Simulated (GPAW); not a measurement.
# Monolayer T-NbTe2: surface electronic structure, part 2 of 5

How far below the vacuum do the levels of monolayer T-NbTe2 lie, and where along the normal do they sit? The plain 1×1 cell leaves out the charge-density wave that the real sheet forms. Spin–orbit coupling is left out of the bands unless a step names it.

GPAW 26.7.0; DFT, PBEsol, PAW datasets of GPAW, plane waves, scalar-relativistic (the session's first sound run).

So far: The starting structure; The crystal that the slab is cut from.

## (3) Relaxing the atoms

System of this step: NbTe2. The cell holds 3 atoms: 2 Te and 1 Nb. Cell: a = 3.720 Å, b = 3.720 Å, c = 18.637 Å, α = 90.0°, β = 90.0°, γ = 120.0°. It derives from NbTe2. How the cell was made: sheets cut from a layered crystal; 1 sheet. Regions: L1, 1 atom (1 Te); L2, 1 atom (1 Nb); L3, 1 atom (1 Te). Vacuum lies along c.

The cut or typed positions aren't at rest, and spectra shift with geometry, so the relaxation comes first.

run.py reads:

```python
import json
import numpy as np
from ase import Atoms
from ase.parallel import paropen
from gpaw import GPAW, PW, FermiDirac, Mixer, MixerDif, setup_paths
from ase.constraints import FixAtoms
from ase.optimize import BFGS

setup_paths.insert(0, '.')
atoms = Atoms(['Te', 'Nb', 'Te'],
              cell=[[3.720464, 0.0, 0.0], [-1.860232, 3.222016, 0.0], [0.0, 0.0, 18.636577]],
              scaled_positions=[[0.333333, 0.666667, 0.597566], [0.0, 0.0, 0.5], [0.666667, 0.333333, 0.402434]],
              pbc=(True, True, True))
params = dict(mode=PW(420),
              xc='PBEsol',
              kpts={'size': (12, 12, 1), 'gamma': True},
              occupations=FermiDirac(0.05),
              nbands=-8,
              maxiter=200,
              txt='gs.txt',
              mixer=Mixer(0.05, 8, 80))
atoms.calc = calc = GPAW(**params)
opt = BFGS(atoms, trajectory='relax.traj', logfile='relax.log')
done = opt.run(fmax=0.03, steps=45)
atoms.get_potential_energy()
ef = calc.get_fermi_level()
nk, ns = len(calc.get_ibz_k_points()), calc.get_number_of_spins()
out = dict(free=atoms.get_potential_energy(force_consistent=True), ef=ef, nel=calc.get_number_of_electrons(), cell=atoms.cell[:], frac=atoms.get_scaled_positions(wrap=False),
           eig=[[calc.get_eigenvalues(k, s) for k in range(nk)] for s in range(ns)], forces=atoms.get_forces(apply_constraint=False), done=bool(done))
out['v'] = calc.get_electrostatic_potential().mean(axis=(0, 1))
with paropen('out.json', 'w') as f:
    json.dump(out, f, default=lambda a: a.tolist())
```

Command:

```sh
> gpaw-setup -f PBEsol Te > setup.log
> gpaw-setup -f PBEsol Nb > setup.log
> OMP_NUM_THREADS=1 mpirun -n 4 gpaw python run.py > run.log
```

Numbers of over 12 decimals in the logs are rounded to 6 here.

What it wrote:

```text
__  _  _
 | _ |_)|_||  |
 |__||  | ||/\| - 26.7.0

units:  Angstrom and eV
cores:  4
OpenMP: True

Versions:

Paths:

Git-hashes:

OMP_NUM_THREADS: 1

Environment variables:
  GPAW_CPUPY:          False
  GPAW_DEBUG:          False
  GPAW_MPI_BACKEND:    cgpaw
  GPAW_MPI_OPTIONS:    None
  GPAW_NO_C_EXTENSION: False
  GPAW_NO_GPU_MPI:     False
  GPAW_TRACE:          False
  GPAW_USE_GPUS:       False

Input parameters:
  mode=PW(ecut=420.0),
  kpts=MonkhorstPack(size=(12, 12, 1), gamma=True),
  maxiter=200,
  mixer=Pulay(name='pulay', nmaxold=8, beta=0.05, weight=80, sigma=0.015, g_ss=None),
  nbands=-8,
  occupations=Occupations(name='fermi-dirac', width=0.05, fixmagmom=False),
  xc=XC(name='PBEsol')

Diagonalizing LCAO Hamiltonian
Converting LCAO to pw mode

        Te

       Nb

            Te

Atoms  # Å, Bohr magnetons
|   | symbol |         x |        y |         z |    initial magnetic moments |
|---|--------|-----------|----------|-----------|-----------------------------|
| 0 |     Te | -0.000002 | 2.148012 | 11.136585 | ( 0.0000,  0.0000,  0.0000) |
| 1 |     Nb |  0.000000 | 0.000000 |  9.318288 | ( 0.0000,  0.0000,  0.0000) |
| 2 |     Te |  1.860234 | 1.074004 |  7.499992 | ( 0.0000,  0.0000,  0.0000) |

Unit cell  # Å
| periodic |         x |        y |         z |   lengths |     angles |
|----------|-----------|----------|-----------|-----------|------------|
|      yes |  3.720464 | 0.000000 |  0.000000 |  3.720464 |  90.000000 |
|      yes | -1.860232 | 3.222016 |  0.000000 |  3.720464 |  90.000000 |
|      yes |  0.000000 | 0.000000 | 18.636577 | 18.636577 | 120.000003 |

Number of symmetries: 2
Symmetry operations  # r_c * U_cc + t_c -> r_c
|   | kind |            matrix            |
|---|------|------------------------------|
| 0 |  E   |  1, 0, 0,  0, 1, 0,  0, 0, 1 |
| 1 |  i   | -1, 0, 0,  0,-1, 0,  0, 0,-1 |

BZ-sampling:
  Number of BZ points: 144
  Number of IBZ points: 74

  Monkhorst-Pack size: [12, 12, 1]
  Monkhorst-Pack shift: [0.041667, 0.041667, 0.0]

K-points  # in reciprocal-cell coordinates
|     |                                coordinates |     weight |
|-----|--------------------------------------------|------------|
|   0 | ( -0.00000000,  -0.00000000,   0.00000000) | 0.00694444 |
|   1 | ( -0.00000000,   0.08333333,   0.00000000) | 0.01388889 |
|   2 | ( -0.00000000,   0.16666667,   0.00000000) | 0.01388889 |
|   3 | ( -0.00000000,   0.25000000,   0.00000000) | 0.01388889 |
|   4 | ( -0.00000000,   0.33333333,   0.00000000) | 0.01388889 |
|   5 | ( -0.00000000,   0.41666667,   0.00000000) | 0.01388889 |
|   6 | ( -0.00000000,   0.50000000,   0.00000000) | 0.00694444 |
|   7 | (  0.08333333,  -0.41666667,   0.00000000) | 0.01388889 |
|   8 | (  0.08333333,  -0.33333333,   0.00000000) | 0.01388889 |
|   9 | (  0.08333333,  -0.25000000,   0.00000000) | 0.01388889 |
| ... |                                            |            |
|  73 | (  0.50000000,   0.50000000,   0.00000000) | 0.00694444 |

Plane wave coefficients: 4395
Cutoff: 420.0 eV

Spin-components: 1 (collinear spins)
Bands:           20
Projectors:      16
Spin-degeneracy: 2
Datatype:        complex128

  Storage: CPU
  Wave functions: 104_073_600 bytes (26_018_400 per core)
  Projectors: 119_684_640 bytes (29_921_160 per core)

Parallelization:
  kpt:    4
  domain: 1
  band:   1

Density:
  Valence electrons: 25.0
  Components: 1
  Grid points: [18 18 90]
  Charge: 0.0  # |e|

Potential:
  Grid points: [18 18 90]

species:
  Te:
    name:    Tellurium
    Z:       52.0
    valence: 6
    core:    46
    charge:  0.0  # [|e|]
    compensation charges:
      type: gauss
      rc: 0.36  # [Å]
      lmax: 2
    cutoffs:
      filter: 2.09  # [Å]
      core: 3.17  # [Å]
    projectors
    | kind |    occ | energy [eV] | rcut [Å] |
    |------|--------|-------------|----------|
    |   5s |  2.000 |     -15.132 |    1.180 |
    |   5p |  4.000 |      -5.970 |    1.196 |
    |    s |        |      12.080 |    1.180 |
    |    p |        |      21.241 |    1.196 |
    |    d |        |       0.000 |    1.238 |

    Using partial waves for Te as LCAO basis

  Nb:
    name:    Niobium
    Z:       41.0
    valence: 13
    core:    28
    charge:  0.0  # [|e|]
    compensation charges:
      type: gauss
      rc: 0.40  # [Å]
      lmax: 2
    cutoffs:
      filter: 2.35  # [Å]
      core: 1.51  # [Å]
    projectors
    | kind |    occ | energy [eV] | rcut [Å] |
    |------|--------|-------------|----------|
    |   4s |  2.000 |     -58.318 |    1.323 |
    |   5s |  1.000 |      -4.011 |    1.323 |
    |   4p |  6.000 |     -34.497 |    1.323 |
    |   5p |  0.000 |      -1.086 |    1.323 |
    |   4d |  4.000 |      -3.056 |    1.244 |
    |    d |        |      24.155 |    1.244 |

    Using partial waves for Nb as LCAO basis

Reference energy: -473272.429155  # eV

eigensolver:
  PPCG
  Converge bands: occupied
  niter=2

density mixing:
  Pulay-Mixer
  Linear mixing parameters: 0.05
  Old densities: 8
  Fourier metric: weight=80, sigma=0.015

occupation numbers:
  Fermi-Dirac:
    width: 0.0500  # eV

poisson solver:
  ecut: 3360.0  # eV

xc functional:
  name: PBEsol with 2 nearest neighbor stencil

Initialization done in: 1.471 s

convergence criteria:
- Maximum [total energy] change in last 3 cyles: 0.0005 eV / valence electron
- Maximum integral of absolute [dens]ity change: 0.0001 electrons / valence electron
- Maximum integral of absolute [eigenst]ate change: 4e-08 eV^2 / valence electron
maximum number of iterations: 200

SCF iterations
|iter     |     time |      energy | eigst |  dens |
|---------|----------|-------------|-------|-------|
|iter:   1|       0s |  -20.368046 | +0.01 |       |
|iter:   2|       3s |  -20.063280 | -1.79 | -1.02 |
|iter:   3|       6s |  -19.595890 | -1.31 | -1.08 |
|iter:   4|       9s |  -19.558395 | -1.79 | -1.23 |
|iter:   5|      11s |  -19.395871 | -1.71 | -1.33 |
|iter:   6|      14s |  -19.465447 | -2.05 | -1.63 |
|iter:   7|      17s |  -19.382503 | -2.11 | -1.56 |
|iter:   8|      20s |  -19.383564 | -4.07 | -2.43 |
|iter:   9|      23s |  -19.381899c| -3.99 | -2.34 |
|iter:  10|      26s |  -19.381881c| -5.42 | -3.09 |
|iter:  11|      28s |  -19.381817c| -5.51 | -3.13 |
|iter:  12|      31s |  -19.381803c| -6.23 | -3.64 |
|iter:  13|      34s |  -19.381807c| -7.29 | -4.01c|
|iter:  14|      37s |  -19.381803c| -7.38 | -4.09c|
|iter:  15|      38s |  -19.381802c| -7.92c| -4.64c|

Converged in 15 steps
SCF loop duration: 41.449 s (2.763 s/step)
[...]
maximum number of iterations: 200

SCF iterations
|iter     |     time |      energy | eigst |  dens |
|---------|----------|-------------|-------|-------|
|iter:   1|      42s |  -19.384768c| -4.12 |       |
|iter:   2|      45s |  -19.384519c| -5.74 | -2.86 |
|iter:   3|      48s |  -19.384261c| -5.30 | -3.02 |
|iter:   4|      50s |  -19.384163c| -4.97 | -3.14 |
|iter:   5|      53s |  -19.384164c| -6.88 | -3.53 |
|iter:   6|      56s |  -19.384180c| -6.33 | -3.52 |
|iter:   7|      59s |  -19.384126c| -5.77 | -3.38 |
|iter:   8|      62s |  -19.384124c| -7.05 | -3.88 |
|iter:   9|      65s |  -19.384123c| -7.88c| -4.37c|

Converged in 9 steps
SCF loop duration: 25.810 s (2.868 s/step)
Energy contributions relative to reference atoms: (reference = -473272.429155)

Energy contributions:
  Kinetic:          10.743724
  Coulomb:         -16.477707
  Zero:              0.163603
  External:          0.000000
  Xc:              -13.802949
  Entropy:          -0.021588
  Spinorbit:         0.000000
  ----------------------------
  Free energy:     -19.394917
  Extrapolated:    -19.384123

dipole moment: (-6.811845, -11.798460, -0.000755)  # |e|*Ang

Fermi level: -0.341
Eigenvalues  # (at kpt = [-0.000, -0.000, 0.000])
| band index |      eig [eV] | occ [0-2] |
|------------|---------------|-----------|
[...]
|        ... |               |           |
[...]
No gap
No difference between direct/indirect transitions

Forces  # eV/Ang
|        x |        y |        z |
|----------|----------|----------|
|  0.00001 | -0.00000 | -0.25315 |  # Te   0
|  0.00000 |  0.00000 |  0.00000 |  # Nb   1
| -0.00001 |  0.00000 |  0.25315 |  # Te   2

Force computation time: 0.189  # s

        Te

       Nb

            Te

Atoms  # Å, Bohr magnetons
|   | symbol |         x |         y |         z |    initial magnetic moments |
|---|--------|-----------|-----------|-----------|-----------------------------|
| 0 |     Te | -0.000001 |  2.148011 | 11.104848 | ( 0.0000,  0.0000,  0.0000) |
| 1 |     Nb | -0.000000 | -0.000000 |  9.318288 | ( 0.0000,  0.0000,  0.0000) |
| 2 |     Te |  1.860233 |  1.074005 |  7.531729 | ( 0.0000,  0.0000,  0.0000) |

Unit cell  # Å
| periodic |         x |        y |         z |   lengths |     angles |
|----------|-----------|----------|-----------|-----------|------------|
|      yes |  3.720464 | 0.000000 |  0.000000 |  3.720464 |  90.000000 |
|      yes | -1.860232 | 3.222016 |  0.000000 |  3.720464 |  90.000000 |
|      yes |  0.000000 | 0.000000 | 18.636577 | 18.636577 | 120.000003 |

Initialization done in: 0.463 s

convergence criteria:
- Maximum [total energy] change in last 3 cyles: 0.0005 eV / valence electron
- Maximum integral of absolute [dens]ity change: 0.0001 electrons / valence electron
- Maximum integral of absolute [eigenst]ate change: 4e-08 eV^2 / valence electron
maximum number of iterations: 200

SCF iterations
|iter     |     time |      energy | eigst |  dens |
|---------|----------|-------------|-------|-------|
|iter:   1|      68s |  -19.417248 | -2.48 |       |
|iter:   2|      71s |  -19.408054 | -4.12 | -2.06 |
|iter:   3|      74s |  -19.398314 | -3.63 | -2.21 |
|iter:   4|      77s |  -19.391659 | -3.28 | -2.33 |
|iter:   5|      80s |  -19.392100c| -4.55 | -2.65 |
|iter:   6|      83s |  -19.390687c| -4.13 | -2.51 |
|iter:   7|      86s |  -19.390636c| -5.63 | -2.94 |
|iter:   8|      89s |  -19.390534c| -5.25 | -3.03 |
|iter:   9|      91s |  -19.390540c| -6.39 | -3.59 |
|iter:  10|      94s |  -19.390546c| -6.81 | -3.78 |
|iter:  11|      96s |  -19.390546c| -7.68c| -4.46c|

Converged in 11 steps
SCF loop duration: 30.161 s (2.742 s/step)
Energy contributions relative to reference atoms: (reference = -473272.429155)

Energy contributions:
  Kinetic:          13.997524
  Coulomb:         -19.208893
  Zero:              0.157179
  External:          0.000000
  Xc:              -14.325964
  Entropy:          -0.020785
  Spinorbit:         0.000000
  ----------------------------
  Free energy:     -19.400939
  Extrapolated:    -19.390546

dipole moment: (-6.811124, -11.797211, -0.000698)  # |e|*Ang

Fermi level: -0.341
Eigenvalues  # (at kpt = [-0.000, -0.000, 0.000])
| band index |      eig [eV] | occ [0-2] |
|------------|---------------|-----------|
[...]
|        ... |               |           |
[...]
|        ... |               |           |
[...]
No gap
No difference between direct/indirect transitions

Forces  # eV/Ang
|        x |        y |        z |
|----------|----------|----------|
|  0.00000 | -0.00000 |  0.03676 |  # Te   0
|  0.00000 |  0.00000 |  0.00000 |  # Nb   1
| -0.00000 |  0.00000 | -0.03676 |  # Te   2

Force computation time: 0.189  # s

        Te

       Nb

            Te

Atoms  # Å, Bohr magnetons
|   | symbol |         x |         y |         z |    initial magnetic moments |
|---|--------|-----------|-----------|-----------|-----------------------------|
| 0 |     Te | -0.000001 |  2.148011 | 11.108344 | ( 0.0000,  0.0000,  0.0000) |
| 1 |     Nb |  0.000000 | -0.000000 |  9.318288 | ( 0.0000,  0.0000,  0.0000) |
| 2 |     Te |  1.860233 |  1.074005 |  7.528233 | ( 0.0000,  0.0000,  0.0000) |

Unit cell  # Å
| periodic |         x |        y |         z |   lengths |     angles |
|----------|-----------|----------|-----------|-----------|------------|
|      yes |  3.720464 | 0.000000 |  0.000000 |  3.720464 |  90.000000 |
|      yes | -1.860232 | 3.222016 |  0.000000 |  3.720464 |  90.000000 |
|      yes |  0.000000 | 0.000000 | 18.636577 | 18.636577 | 120.000003 |

Initialization done in: 0.468 s

convergence criteria:
- Maximum [total energy] change in last 3 cyles: 0.0005 eV / valence electron
- Maximum integral of absolute [dens]ity change: 0.0001 electrons / valence electron
- Maximum integral of absolute [eigenst]ate change: 4e-08 eV^2 / valence electron
maximum number of iterations: 200

SCF iterations
|iter     |     time |      energy | eigst |  dens |
|---------|----------|-------------|-------|-------|
|iter:   1|      99s |  -19.391029c| -4.26 |       |
|iter:   2|     102s |  -19.390907c| -5.91 | -2.96 |
|iter:   3|     105s |  -19.390784c| -5.44 | -3.11 |
|iter:   4|     108s |  -19.390610c| -5.14 | -3.23 |
|iter:   5|     111s |  -19.390612c| -7.14 | -3.63 |
|iter:   6|     114s |  -19.390620c| -6.05 | -3.67 |
|iter:   7|     117s |  -19.390609c| -6.85 | -3.86 |
|iter:   8|     120s |  -19.390607c| -7.52c| -4.07c|

Converged in 8 steps
SCF loop duration: 23.372 s (2.922 s/step)
Energy contributions relative to reference atoms: (reference = -473272.429155)

Energy contributions:
  Kinetic:          13.545542
  Coulomb:         -18.826297
  Zero:              0.158052
  External:          0.000000
  Xc:              -14.257460
  Entropy:          -0.020890
  Spinorbit:         0.000000
  ----------------------------
  Free energy:     -19.401052
  Extrapolated:    -19.390607

dipole moment: (-6.811188, -11.797323, -0.000403)  # |e|*Ang

Fermi level: -0.341
Eigenvalues  # (at kpt = [-0.000, -0.000, 0.000])
| band index |      eig [eV] | occ [0-2] |
|------------|---------------|-----------|
[...]
|        ... |               |           |
[...]
|         11 |        -0.296 |     0.579 |
|         12 |        -0.296 |     0.579 |
|         13 |         0.634 |     0.000 |
|         14 |         0.634 |     0.000 |
|         15 |         3.502 |     0.000 |
|         16 |         3.502 |     0.000 |
|         17 |         3.732 |     0.000 |
|        ... |               |           |
|         19 |         4.773 |     0.000 |

No gap
No difference between direct/indirect transitions

Forces  # eV/Ang
|        x |        y |        z |
|----------|----------|----------|
|  0.00000 | -0.00000 |  0.00204 |  # Te   0
|  0.00000 |  0.00000 |  0.00000 |  # Nb   1
| -0.00000 |  0.00000 | -0.00204 |  # Te   2

Force computation time: 0.207  # s
```

Run time: 2.1 min. Hardware: 4 MPI ranks of Arm Neoverse V1, shared host; 8.4 min of CPU time.

The steps of the relaxation:

```csv
step,energy less that of the first step (eV),largest force (eV/Å)
1,0.0000,0.2914
2,-0.0023,0.2532
3,-0.0087,0.0368
4,-0.0088,0.0020
```

The atoms that moved most (Å):

```
atom     dx     dy      dz  length
 Te3  0.000  0.000   0.028   0.028
 Te1  0.000  0.000  -0.028   0.028
```

The relaxed structure:

```xyz
3
Lattice="3.7205 0.0000 0.0000 -1.8602 3.2220 0.0000 0.0000 0.0000 18.6366" Properties=species:S:1:pos:R:3
Te    0.0000    2.1480   11.1083
Nb    0.0000    0.0000    9.3183
Te    1.8602    1.0740    7.5282
```

Numbers from this step:

```
free energy               : -19.40 eV
Fermi energy              : -0.3412 eV
work function, upper face : 4.726 eV
work function, lower face : 4.726 eV
```

The relaxation ends 2.9 meV an atom lower, with a reported largest force of 0.0020 eV/Å.

[end of part 2 of 5]

[Logs are printed without paths, hosts, clocks, repeated set-up lines and the standing remarks that a program may print on its own settings, such as how far it seeks lower states.]

[Hosts, paths, dates, database ids (printed as entryN), source tags and the programs' standing remarks are cut or masked in the printed files.]

[Maps of the electrostatic potential energy from the unnamed code leave out the sawtooth potential of an applied field or a dipole correction, so their vacuum need not be flat; work functions include it.]
